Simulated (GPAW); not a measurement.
```cif
data_cu12n3o
_symmetry_space_group_name_H-M 'P 1'
_symmetry_Int_Tables_number 1
_cell_length_a 6.5939
_cell_length_b 6.5939
_cell_length_c 6.5939
_cell_angle_alpha 70.529
_cell_angle_beta 70.529
_cell_angle_gamma 109.471
_cell_volume 220.70
loop_
_atom_site_label
_atom_site_type_symbol
_atom_site_fract_x
_atom_site_fract_y
_atom_site_fract_z
_atom_site_occupancy
Cu1 Cu 0.00000 0.74567 0.25433 1
Cu2 Cu 0.50000 0.25000 0.25000 1
Cu3 Cu 0.00000 0.25433 0.74567 1
Cu4 Cu 0.50000 0.75000 0.75000 1
Cu5 Cu 0.25433 0.25433 0.00000 1
Cu6 Cu 0.74567 0.74567 0.00000 1
Cu7 Cu 0.25000 0.75000 0.50000 1
Cu8 Cu 0.75000 0.25000 0.50000 1
Cu9 Cu 0.25433 0.00000 0.74567 1
Cu10 Cu 0.75000 0.50000 0.75000 1
Cu11 Cu 0.25000 0.50000 0.25000 1
Cu12 Cu 0.74567 0.00000 0.25433 1
O13 O 0.00000 0.00000 0.00000 1
N14 N 0.50000 0.50000 0.00000 1
N15 N 0.00000 0.50000 0.50000 1
N16 N 0.50000 0.00000 0.50000 1
_calc_subject 'O K-edge XANES of O on a N site in Cu3N'
_calc_method 'X-ray absorption from dipole matrix elements to empty bands, plane-wave PAW PBE (and 2 further levels or steps)'
_calc_program 'GPAW 26.7.0'
_calc_settings_of_one_run 'absorber element O, edge K, core hole XCH, cutoff 450 eV, 4×4×4 k-mesh, smearing width 0.1 eV, collinear spin, charge keyword -1 e, hole distance 6.594 Å, k mesh spectrum 5×5×5, empty bands 105, core width tabulated 0.1559 eV, starting moments on O, summing to 0.5 μB'
_calc_cost '7 runs, 25 min in all on 4 MPI ranks of Arm Neoverse V2, shared host (the runs of this entry)'
_calc_notes 'The database entry behind the starting cell differs from later determinations by our own check (0.1 to 0.3 % short, probably kX units). The mesh is coarse (0.23 Å⁻¹ between points), so small maxima may be mesh ripples.'
_calc_absorber_and_edge 'O K, atom 13 of the ground-state input (counted from 1)'
_calc_surroundings '6 Cu at 1.94 Å (octahedral; the defect atom itself)'
_calc_highest_intensity_below_16_ev '1.0 eV above the zero, height 3.59'
_calc_photon_energy_of_the_zero_spin_polarised_hole_raw '532.0 eV (uncertain by a few eV)'
```

[Logs are printed without paths, hosts, clocks, repeated set-up lines and the standing remarks that a program may print on its own settings, such as how far it seeks lower states.]

[Hosts, paths, dates, database ids (printed as entryN), source tags and the programs' standing remarks are cut or masked in the printed files.]

[Lists of maxima count a maximum above −3 eV only where it reaches 4 % of the highest in the window and stands out from its surroundings by 2 % of it (1.5 % where it reaches 55 %); shoulders and weaker maxima are passed over, and of the rest the first, up to two pre-edge ones and the few strongest are named.]
